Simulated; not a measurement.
# HfS2 (P-3m1): thermal expansion from first principles

How much does HfS2 expand with temperature? The starting cell is a computed one from a database.

Method: DFT LDA, scalar-relativistic, plane waves, PAW; PAW set soft_1.

## (1) The starting structure

It takes space group P-3m1 (No. 164, trigonal). Conventional cell: a = 3.640 Å, b = 3.640 Å, c = 6.056 Å, α = 90.00°, β = 90.00°, γ = 120.00°. Hf has 6 S at 2.54 Å nearest. S has 3 Hf at 2.54 Å nearest. Farther neighbours and most contacts between anions are not listed.

## (2) A first coarse run

Before spending time, one coarse run tells the gap and the pressure of the starting cell.

input.yaml

```yaml
crystal:
  lattice:
    - [3.63966418, 0.0, 0.0]
    - [-1.81983209, 3.1520416411, 0.0]
    - [0.0, 0.0, 6.05556247]
  atoms:
    - { symbol: Hf, position: [0.0, 0.0, 0.0] }
    - { symbol: S, position: [0.66666667, 0.33333333, 0.76395205] }
    - { symbol: S, position: [0.33333333, 0.66666667, 0.23604795] }
kpoints:
  mp_grid: { grid: [6, 6, 4] }
hamiltonian:
  xc: lda
  pseudopotentials: { kind: paw, paw: { folder: soft_1 }, xc_functional: pbe }
scf:
  occupations: { method: gaussian, width: 0.1 }
  lower_state_search: "off"
output:
  forces: true
  stress: true
  eigenvalues: true
```

On the command line:

```bash
$ dft run input.yaml --threads 18 --pin off --max-ram 92160MiB --backend cuda --events-out ev --progress --plain --runs-dir out --max-vram 78GiB
```

Numbers of over 12 decimals in the logs are rounded to 6 here.

Log:

```text
Engine: dft, aarch64-unknown-linux-gnu
Pseudopotentials: kind: paw
Pseudopotential: Hf, paw, valence charge 26, recommended cutoff 420 eV (normal), soft_1/Hf.paw
Pseudopotential: S, paw, valence charge 6, recommended cutoff 420 eV (normal), soft_1/S.paw
Functional definition: SPW92
  exchange = slater_x
  correlation = pw_c
device memory: the entry about to start is reckoned to put 1.0 GiB on a device that reports 118.2 GiB free (of which the cap on the GPU budget leaves the run 78.0 GiB)
GPU FFT provider: cuFFT
GPU libraries: cuBLAS 13.8.1, cuFFT 12.4.0, cuSOLVER 12.3.2
GPU matrix products: emulated (plane waves: as basis.precision tells), large ones in fixed point in workspaces of 1.00 GiB
Crystal: 3 atoms, lattice volume = 69.472 Å³
Basis set: ecut = 420 eV, 1317 PW (Γ)
Bands: 23, of which v1, the nominal top of the filled ones, is band 19 counted from 1 (18 counted from 0)
Symmetry: 12 space group operations
Space group: P-3m1 (ITA 164), of the structure as read, at distance tolerance 4.1e-5 Å
k-points: 24 of 144
Non-local potential: Hf, projectors of the file, l = 0: 3, l = 1: 2, l = 2: 2, l = 3: 3
Non-local potential: S, projectors of the file, l = 0: 2, l = 1: 2, l = 2: 1
PAW form: soft (Blöchl's): semilocal exchange-correlation on the pseudo side does not see the compensation charge
PAW frozen core: Hf, regenerated for the run's functional, and the local potential with it (the file was generated under x = pbe(κ = 0.804, μ = 0.219515), c = pbe(β = 0.066725))
PAW frozen core: S, regenerated for the run's functional, and the local potential with it (the file was generated under x = pbe(κ = 0.804, μ = 0.219515), c = pbe(β = 0.066725))
PAW one-centre angular grid: Hf, 590 points (default); XC on 64 Gauss nodes
PAW one-centre angular grid: S, 110 points (default); XC on 64 Gauss nodes
Initial density: superposition of atomic densities (chi_scale 0.1, normalization cell, long waves kept (reshape's long-wave potential 0.09 eV rms))
Initial wavefunctions: pseudopotential atomic-orbital guess
GPU buffer pool allocated for 28125 grid points (all kernels)
GPU transforms: local potential and band sums: pruned to the plane-wave sphere, on 25×25×45
Functional: x = slater, c = lda
SCF iter   1: F=—  HF=-17222.972797 eV  |F-HF|=—  |Δ(HF+E_count)|=         —  Δρ=6.05e-2  dr2=7.78e0  ethr=3.10e-3  ⟨swp⟩=6.1  Hψ=2645  notcnv=0
preconditioner: auto → Resta (q_TF=auto, 2.467 Å⁻¹)  ε∞=4.9  [insulator: Δε(μ)=0.488 eV  Ē_g=12.318 eV  σ=0.100 eV  W_gap=1.00  n_scr=22 (ndim 8)  ℏωp=24.4 eV  f_vac=0.057  D(μ)=0.00/eV (n_scr^D=0)  ε∞_Penn≈4.9]
SCF iter   2: F=—  HF=-17221.466313 eV  |F-HF|=—  |Δ(HF+E_count)|=    1.51e0  Δρ=2.24e-2  dr2=5.89e-1  ethr=3.10e-3  ⟨swp⟩=3.0  Hψ=1318  notcnv=0
SCF iter   3: F=—  HF=-17221.274100 eV  |F-HF|=—  |Δ(HF+E_count)|=   1.92e-1  Δρ=1.11e-2  dr2=1.37e-1  ethr=1.55e-3  ⟨swp⟩=2.0  Hψ=1007  notcnv=0
SCF iter   4: F=—  HF=-17221.237558 eV  |F-HF|=—  |Δ(HF+E_count)|=   3.65e-2  Δρ=5.03e-3  dr2=1.95e-2  ethr=3.61e-4  ⟨swp⟩=2.0  Hψ=1104  notcnv=0
SCF iter   5: F=—  HF=-17221.234679 eV  |F-HF|=—  |Δ(HF+E_count)|=   2.88e-3  Δρ=1.69e-3  dr2=2.31e-3  ethr=5.13e-5  ⟨swp⟩=2.0  Hψ=1066  notcnv=0
SCF iter   6: F=—  HF=-17221.234495 eV  |F-HF|=—  |Δ(HF+E_count)|=   1.84e-4  Δρ=3.82e-4  dr2=1.28e-4  ethr=6.08e-6  ⟨swp⟩=2.0  Hψ=892  notcnv=0
SCF iter   7: F=—  HF=-17221.234613 eV  |F-HF|=—  |Δ(HF+E_count)|=   1.18e-4  Δρ=9.78e-5  dr2=1.61e-5  ethr=3.36e-7  ⟨swp⟩=2.1  Hψ=954  notcnv=0
SCF iter   8: F=—  HF=-17221.234578 eV  |F-HF|=—  |Δ(HF+E_count)|=   3.47e-5  Δρ=2.24e-5  dr2=3.94e-7  ethr=4.24e-8  ⟨swp⟩=2.0  Hψ=905  notcnv=0
SCF iter   9: F=-17221.234578 eV  HF=-17221.234578 eV  |F-HF|=7.30e-9  |Δ(HF+E_count)|=   1.29e-7  Δρ=5.51e-6  dr2=3.18e-8  ethr=2.63e-10  ⟨swp⟩=6.8  Hψ=2932  notcnv=0
SCF 1 converged in 9 iterations: F = -17221.234578 eV  dr2 = 3.18e-8
  greatest PAW one-centre occupation: 0.998 electrons in one spin orbital (limit 2), on the Hf atom at site 0 (counted from 0), in its partial waves of l = 3
SCF converged after 9 iterations
Free energy (F): -17221.234578 eV
Harris-Foulkes:  -17221.234578 eV  (|F-HF|=7.30e-9)
Internal energy: -17221.234578 eV  (E = F + TS)
E sigma→0 (E₀):  -17221.234578 eV
Fermi energy:    8.127807 eV
--- Per-component energies (eV) ---
  E_band       = -261.521560
  E_kinetic    = 616.883046
  E_local      = -9767.059082  (includes V_loc(G=0)·N_el)
  E_nonlocal   = 145.872602
  E_hartree    = 4624.944285
  E_xc         = -439.770641
  E_vxc        = -419.548437  (∫ρ·V_xc dr)
  E_paw        = -8608.563940  (= ΣΔE_a)
  E_vpaw       = -87.549413  (= ΣTr[D̂ρ^β])
  E_aug_tail   = 0.000102  (compensation charges beyond the density's cutoff)
  E_ewald      = -3796.304433
  E_core_change = 2.763483  (= ΣΔE_core)
  E_smearing   = -0.000000  (= −TS)
  E_closure    = 0.000000  (closes the sum)
  Σ components = -17221.234578   (vs F -17221.234578, Δ=0.00e0)
--- Forces (eV/Å), atoms counted from 1 ---
  atom   1  Hf    -0.00000000     0.00000000    -0.00000000
  atom   2  S      0.00000000     0.00000000     0.21932716
  atom   3  S      0.00000000    -0.00000000    -0.21932716
  max |Σ_I F_I| component: 2.78e-17 eV/Å
--- Stress (GPa, compression-positive) ---
       -4.367232       0.000000       0.000000
        0.000000      -4.367232       0.000000
        0.000000       0.000000      -2.823444
  P = ⅓ Tr σ = -3.8526 GPa (-38.526 kbar)
--- Band table (eV; the first three rows and the last of 24) ---
  k-point 0: bands = [... 15 lower, 4.8359, 7.5718, 7.6084, 7.6084, 9.4799, 9.4799, 10.1461, 12.8152]
  k-point 1: bands = [... 15 lower, 4.8488, 6.7865, 7.5621, 7.5621, 9.4648, 9.4648, 10.3246, 13.2745]
  k-point 2: bands = [... 15 lower, 4.8619, 5.9553, 7.5166, 7.5166, 9.4494, 9.4494, 10.4051, 13.4434]
  k-point 23: bands = [... 15 lower, 3.9743, 5.5633, 5.8525, 5.8525, 10.2303, 10.9149, 10.9149, 13.7341]
```

The job ended after 1.1 s (1 × NVIDIA GB200 with 18 threads of Arm Neoverse V2, shared host; peak memory 1.1 GiB; 1.9 s of CPU time).

Reading the cycles: dr2 is the Hartree energy of the density residual (eV), the measure of convergence; HF is the Harris–Foulkes estimate of the energy, which meets the free energy F at convergence.

A gap read on the k-mesh alone can miss the band edges.

Numbers from this step:

```
pressure          : -3.853 GPa
gap on the k-mesh : 1.040 eV
volume per atom   : 23.16 Å³/atom
```

Force by atom:

| atom | x (eV/Å) | y (eV/Å) | z (eV/Å) | size |
| --- | --- | --- | --- | --- |
| Hf1 | 0.000 | 0.000 | 0.000 | 0.000 |
| S2 | 0.000 | 0.000 | 0.219 | 0.219 |
| S3 | 0.000 | 0.000 | -0.219 | 0.219 |

The start is under -3.9 GPa at this level and looks like an insulator or semiconductor on this mesh.

## (3) Relaxation

Phonons are second derivatives about a minimum, so cell and atoms are relaxed first, inside the symmetry of the start.

input.yaml, the sections that differ from step 2:

```yaml
kpoints:
  mp_grid: { grid: [9, 9, 6] }
scf:
  occupations: { method: gaussian, width: 0.02 }
  lower_state_search: "off"
relax:
  adjacent_minimum: "off"
  f_tol: 0.005
  max_steps: 80
  cell: { stress_tol: 0.05 }
# crystal, hamiltonian, output: as in step 2
```

Log:

```text
[...]
Crystal: 3 atoms, lattice volume = 69.472 Å³
Basis set: ecut = 420 eV, 1317 PW (Γ)
Bands: 23, of which v1, the nominal top of the filled ones, is band 19 counted from 1 (18 counted from 0)
Symmetry: 12 space group operations
[...]
k-points: 62 of 486
[...]
SCF iter   1: F=—  HF=-17222.990489 eV  |F-HF|=—  |Δ(HF+E_count)|=         —  Δρ=6.06e-2  dr2=7.83e0  ethr=3.10e-3  ⟨swp⟩=6.1  Hψ=6719  notcnv=0
[...]
SCF iter   2: F=—  HF=-17221.479016 eV  |F-HF|=—  |Δ(HF+E_count)|=    1.51e0  Δρ=2.24e-2  dr2=5.92e-1  ethr=3.10e-3  ⟨swp⟩=3.0  Hψ=3432  notcnv=0
[...]
SCF iter   9: F=-17221.246015 eV  HF=-17221.246015 eV  |F-HF|=3.93e-9  |Δ(HF+E_count)|=   1.51e-7  Δρ=5.75e-6  dr2=3.24e-8  ethr=2.63e-10  ⟨swp⟩=6.8  Hψ=7862  notcnv=0
SCF 1 converged in 9 iterations: F = -17221.246015 eV  dr2 = 3.24e-8
[...]
relax step   1: F+E_penalty+E_count = -17221.24601454 eV  Δ(F+E_penalty+E_count) = +0.000e0 eV  max|allowed force component| = 2.098e-1 eV/Å  Δτ_max = 0.0000 Å  P = -3.928 GPa  Ω = 69.472 Å³  (9 SCF iters, dr2 threshold 1.00e-7 eV, accepted)
[...]
Crystal: 3 atoms, lattice volume = 61.421 Å³
Basis set: ecut = 420 eV, 1189 PW (Γ)
[...]
iter 1 solved again at ethr=1.36e-3 eV; its pass at ethr=3.10e-3 eV (dr2=5.17e-1 eV) is discarded
[...]
SCF iter   2: F=—  HF=-17221.294583 eV  |F-HF|=—  |Δ(HF+E_count)|=   9.88e-2  Δρ=5.35e-3  dr2=5.04e-2  ethr=1.36e-3  ⟨swp⟩=2.6  Hψ=2062  notcnv=0
[...]
SCF iter   8: F=-17221.277449 eV  HF=-17221.277449 eV  |F-HF|=2.50e-8  |Δ(HF+E_count)|=   9.55e-8  Δρ=4.96e-6  dr2=2.25e-8  ethr=7.89e-10  ⟨swp⟩=6.4  Hψ=7212  notcnv=0
SCF 2 converged in 8 iterations: F = -17221.277449 eV  dr2 = 2.25e-8
relax step   2: F+E_penalty+E_count = -17221.27744851 eV  Δ(F+E_penalty+E_count) = -3.143e-2 eV  max|allowed force component| = 4.979e-2 eV/Å  Δτ_max = 0.1089 Å  P = +2.041 GPa  Ω = 61.421 Å³  energy of the carried Pulay correction = +2.176e-3 eV  (8 SCF iters, dr2 threshold 3.00e-7 eV, accepted)
[...]
Crystal: 3 atoms, lattice volume = 63.403 Å³
[...]
SCF 3 converged in 7 iterations: F = -17221.310954 eV  dr2 = 6.19e-8
relax step   3: F+E_penalty+E_count = -17221.31095442 eV  Δ(F+E_penalty+E_count) = -3.351e-2 eV  max|allowed force component| = 2.663e-2 eV/Å  Δτ_max = 0.0221 Å  P = -0.322 GPa  Ω = 63.403 Å³  energy of the carried Pulay correction = +1.615e-3 eV  (7 SCF iters, dr2 threshold 3.00e-7 eV, accepted)
[...]
relax step   4: F+E_penalty+E_count = -17221.31292753 eV  Δ(F+E_penalty+E_count) = -1.973e-3 eV  max|allowed force component| = 6.630e-2 eV/Å  Δτ_max = 0.0035 Å  P = +0.166 GPa  Ω = 62.948 Å³  energy of the carried Pulay correction = +1.743e-3 eV  (5 SCF iters, dr2 threshold 3.00e-7 eV, accepted)
[...]
relax step   5: F+E_penalty+E_count = -17221.31446954 eV  Δ(F+E_penalty+E_count) = -1.542e-3 eV  max|allowed force component| = 9.008e-3 eV/Å  Δτ_max = 0.0269 Å  P = +0.026 GPa  Ω = 62.028 Å³  energy of the carried Pulay correction = +2.002e-3 eV  (7 SCF iters, dr2 threshold 2.75e-7 eV, accepted)
[...]
relax step   6: F+E_penalty+E_count = -17221.31453085 eV  Δ(F+E_penalty+E_count) = -6.131e-5 eV  max|allowed force component| = 3.963e-4 eV/Å  Δτ_max = 0.0066 Å  P = -0.013 GPa  Ω = 62.292 Å³  energy of the carried Pulay correction = +1.928e-3 eV  (6 SCF iters, dr2 threshold 3.52e-8 eV, accepted)
[...]
SCF iter   3: F=—  HF=-17221.313044 eV  |F-HF|=—  |Δ(HF+E_count)|=   6.36e-8  Δρ=3.99e-5  dr2=1.82e-7  ethr=2.66e-9  ⟨swp⟩=2.0  Hψ=2433  notcnv=0
[...]
SCF iter   7: F=-17221.313044 eV  HF=-17221.313044 eV  |F-HF|=3.64e-12  |Δ(HF+E_count)|=  2.18e-11  Δρ=1.48e-7  dr2=1.25e-11  ethr=1.00e-12  ⟨swp⟩=7.0  Hψ=7663  notcnv=0
SCF 7 converged in 7 iterations: F = -17221.313044 eV  dr2 = 1.25e-11
relax step   7: F+E_penalty+E_count = -17221.31304362 eV  Δ(F+E_penalty+E_count) = +1.487e-3 eV  max|allowed force component| = 4.716e-4 eV/Å  Δτ_max = 0.0000 Å  P = -0.024 GPa  Ω = 62.292 Å³  stress off target by 3.83e-2 GPa  SCF on the basis re-selected at this cell (its energy is not comparable with the rows above)  (7 SCF iters)
basis re-selected at this cell: Δ(F+E_penalty+E_count) = +1.487e-3 eV, ΔP = -0.011 GPa vs the last step (what re-selecting the basis moved, of the pressure what is left beyond the Pulay correction that the steps carried, after the strain that the cell walked since its last selection, with what the two solves' SCF thresholds leave and, on support functions, any second-order correction that the steps lacked; it is no measure of the basis error at this ecutwfc). The dense FFT grid was sized anew with the basis: this SCF ran on 24×24×40 points, the steps before it on 25×25×45, so part of this shift can come from that change (see relax.cell in the input reference). [rest of the remark cut]
SCF converged after 7 iterations
Free energy (F): -17221.313044 eV
[...]
Internal energy: -17221.313044 eV  (E = F + TS)
E sigma→0 (E₀):  -17221.313044 eV
Fermi energy:    9.797636 eV
[...]
--- Forces (eV/Å), atoms counted from 1 ---
  atom   1  Hf     0.00000000     0.00000000     0.00000000
  atom   2  S      0.00000000     0.00000000    -0.00047164
  atom   3  S      0.00000000    -0.00000000     0.00047164
  max |Σ_I F_I| component: 9.25e-18 eV/Å
--- Stress (GPa, compression-positive) ---
       -0.016832      -0.000000       0.000000
        0.000000      -0.016832       0.000000
        0.000000       0.000000      -0.038253
  P = ⅓ Tr σ = -0.0240 GPa (-0.240 kbar)
--- Band table (eV; the first three rows and the last of 62) ---
  k-point 0: bands = [... 15 lower, 6.4189, 9.3218, 9.3218, 9.4875, 11.1513, 11.1513, 11.6842, 14.6115]
  k-point 1: bands = [... 15 lower, 6.4337, 8.9134, 9.2684, 9.2684, 11.1349, 11.1349, 11.8701, 14.7573]
  k-point 2: bands = [... 15 lower, 6.4642, 7.8308, 9.1641, 9.1641, 11.1017, 11.1017, 12.0390, 15.0755]
  k-point 61: bands = [... 15 lower, 5.4536, 6.8237, 7.4023, 7.4023, 12.0533, 12.4762, 12.4762, 15.7676]
--- Relaxed structure (6 steps of the walk, 6 accepted, 1 SCFs on fresh bases) ---
  F+E_penalty+E_count = -17221.31304362 eV   max|allowed force component| = 4.716e-4 eV/Å   (the final SCF, on the basis selected at the relaxed cell)
  cell:  # Å, volume = 62.2917 Å³
    - [3.556922, 0, -2.259717228591059e-17]
    - [-1.778461, 3.080384, 1.1298586142955292e-17]
    - [-3.759648738340768e-17, 0, 5.685268]
  atoms:
    - { symbol: Hf, position: [0, 0, -1.9097851323427455e-19] }
    - { symbol: S, position: [0.666667, 0.333333, 0.745695] }
    - { symbol: S, position: [0.333333, 0.666667, 0.254305] }
```

The job ended after 10 s (1 × NVIDIA GB200 with 18 threads; peak memory 1.1 GiB; 23 s of CPU time).

The steps of the relaxation:

| step | energy less that of the first step (eV) | largest force component (eV/Å) | pressure (GPa) | volume (Å³) |
| --- | --- | --- | --- | --- |
| 1 | 0.0000 | 0.2098 | -3.93 | 69.47 |
| 2 | -0.0314 | 0.0498 | 2.04 | 61.42 |
| 3 | -0.0649 | 0.0266 | -0.32 | 63.40 |
| 4 | -0.0669 | 0.0663 | 0.17 | 62.95 |
| 5 | -0.0685 | 0.0090 | 0.03 | 62.03 |
| 6 | -0.0685 | 0.0004 | -0.01 | 62.29 |
| 7* | -0.0670 | 0.0005 | -0.02 | 62.29 |

Relaxation steps marked * repeat the geometry before them on a plane-wave basis chosen anew for their cell, so energy and pressure can jump there.

Forces are held to the 12 operations that the run works with; a distortion that breaks them can't arise in this run.

```csv
"conventional cell, symmetrised",before,after,change
a (Å),3.640,3.557,-2.3 %
b (Å),3.640,3.557,-2.3 %
c (Å),6.056,5.685,-6.1 %
volume (Å³/atom),23.16,20.76,-10.3 %
```

The atoms that moved most (Å, as changes of fractional coordinates times the final cell):

| atom | dx | dy | dz | length |
| --- | --- | --- | --- | --- |
| S2 | 0.000 | 0.000 | -0.104 | 0.104 |
| S3 | 0.000 | 0.000 | 0.104 | 0.104 |

Final coordinates:

```cif
data_structure
_symmetry_space_group_name_H-M 'P 1'
_symmetry_Int_Tables_number 1
_cell_length_a 3.5569
_cell_length_b 3.5569
_cell_length_c 5.6853
_cell_angle_alpha 90.000
_cell_angle_beta 90.000
_cell_angle_gamma 120.000
_cell_volume 62.29
loop_
_atom_site_label
_atom_site_type_symbol
_atom_site_fract_x
_atom_site_fract_y
_atom_site_fract_z
_atom_site_occupancy
Hf1 Hf 0.00000 0.00000 0.00000 1
S2 S 0.66667 0.33333 0.74569 1
S3 S 0.33333 0.66667 0.25431 1
```

Numbers from this step:

```yaml
pressure: -0.02397 GPa
gap_on_the_k_mesh: 0.6214 eV
volume_per_atom: 20.76 Å³/atom
```

The relaxation ends with a largest force component of 4.7e-4 eV/Å and a pressure of -0.02 GPa.

## (4) A second relaxation

The relaxation is run once more from where the first one ended, as the script does after a large change of volume or of the gap, with mesh and occupations reviewed.

input.yaml, the sections that differ from step 3:

```yaml
crystal:
  lattice:
    - [3.5569216026, 0.0, 0.0]
    - [-1.7784608013, 3.0803844672, 0.0]
    - [0.0, 0.0, 5.6852684718]
  atoms:
    - { symbol: Hf, position: [0.0, 0.0, 0.0] }
    - { symbol: S, position: [0.6666666667, 0.3333333333, 0.7456948486] }
    - { symbol: S, position: [0.3333333333, 0.6666666667, 0.2543051514] }
# kpoints, hamiltonian, scf, output, relax: as in step 3
```

Log:

```text
[...]
GPU FFT provider: cuFFT
GPU libraries: cuBLAS 13.8.1, cuFFT 12.4.0, cuSOLVER 12.3.2
[...]
Crystal: 3 atoms, lattice volume = 62.292 Å³
Basis set: ecut = 420 eV, 1213 PW (Γ)
Bands: 23, of which v1, the nominal top of the filled ones, is band 19 counted from 1 (18 counted from 0)
Symmetry: 12 space group operations
[...]
k-points: 62 of 486
[...]
--- Relaxed structure (1 steps of the walk, 1 accepted, 1 SCFs on fresh bases) ---
[...]
cell:  # Å, volume = 62.2917 Å³
    - [3.556922, 0.0, 0.0]
    - [-1.778461, 3.080384, 0.0]
    - [0.0, 0.0, 5.6852684718]
  atoms:
    - { symbol: Hf, position: [0.0, 0.0, 0.0] }
    - { symbol: S, position: [0.666667, 0.333333, 0.745695] }
    - { symbol: S, position: [0.333333, 0.666667, 0.2543051514] }
[key lines of the parts left out:]
SCF converged after 8 iterations
Free energy (F): -17221.313044 eV
Fermi energy:    9.797635 eV
P = ⅓ Tr σ = -0.0240 GPa (-0.240 kbar)
```

Wall time 3.7 s (1 × NVIDIA GB200 with 18 threads); peak memory 1.1 GiB; 7.5 s of CPU time.

Little changed from the start: no atom moved by 0.005 Å and no cell edge by 0.1 %.

## (5) Tight relaxation

The relaxation is repeated with tighter thresholds on force and stress, since phonons are sensitive to what is left; a change of mesh or smearing in the input moves the cell too.

Edit input.yaml of step 4 so:

```diff
@@ -15,3 +15,3 @@
 scf:
-  occupations: { method: gaussian, width: 0.02 }
+  occupations: { method: fixed }
   lower_state_search: "off"
@@ -23,4 +23,4 @@
   adjacent_minimum: "off"
-  f_tol: 0.005
-  max_steps: 80
-  cell: { stress_tol: 0.05 }
+  f_tol: 0.001
+  max_steps: 60
+  cell: { stress_tol: 0.01 }
```

Log:

```text
[...]
Crystal: 3 atoms, lattice volume = 62.292 Å³
Basis set: ecut = 420 eV, 1213 PW (Γ)
Bands: 23, of which v1, the nominal top of the filled ones, is band 19 counted from 1 (18 counted from 0)
Symmetry: 12 space group operations
[...]
k-points: 62 of 486
[...]
--- Relaxed structure (3 steps of the walk, 3 accepted, 1 SCFs on fresh bases) ---
[...]
cell:  # Å, volume = 62.2260 Å³
    - [3.556627, 0.0, -3.83728976707003e-19]
    - [-1.778313, 3.080129, 1.918644883534983e-19]
    - [-6.133399879732672e-19, 0, 5.680215]
  atoms:
    - { symbol: Hf, position: [0, 0, 0] }
    - { symbol: S, position: [0.666667, 0.333333, 0.745472] }
    - { symbol: S, position: [0.333333, 0.666667, 0.254528] }
[key lines of the parts left out:]
SCF converged after 8 iterations
Free energy (F): -17221.313058 eV
Fermi energy:    9.510143 eV
P = ⅓ Tr σ = 0.0048 GPa (0.048 kbar)
```

Elapsed: 5 s, on 1 × NVIDIA GB200 with 18 threads; peak memory 1.1 GiB.

Little changed from the start: no atom moved by 0.005 Å and no cell edge by 0.1 %.

Numbers from this step:

* pressure: 0.004849 GPa
* gap on the k-mesh: 0.6151 eV
* volume per atom: 20.74 Å³/atom

The residual pressure is 0.0048 GPa, small enough for phonons.

(Part 1 of 2 ends here.)

[Logs are printed without paths, hosts, clocks, repeated set-up lines and the standing remarks that a program may print on its own settings, such as how far it seeks lower states.]

[Hosts, paths, dates, database ids (printed as entryN), source tags and the programs' standing remarks are cut or masked in the printed files.]

[A step with changed settings may run another functional than the one named; its input shows which.]
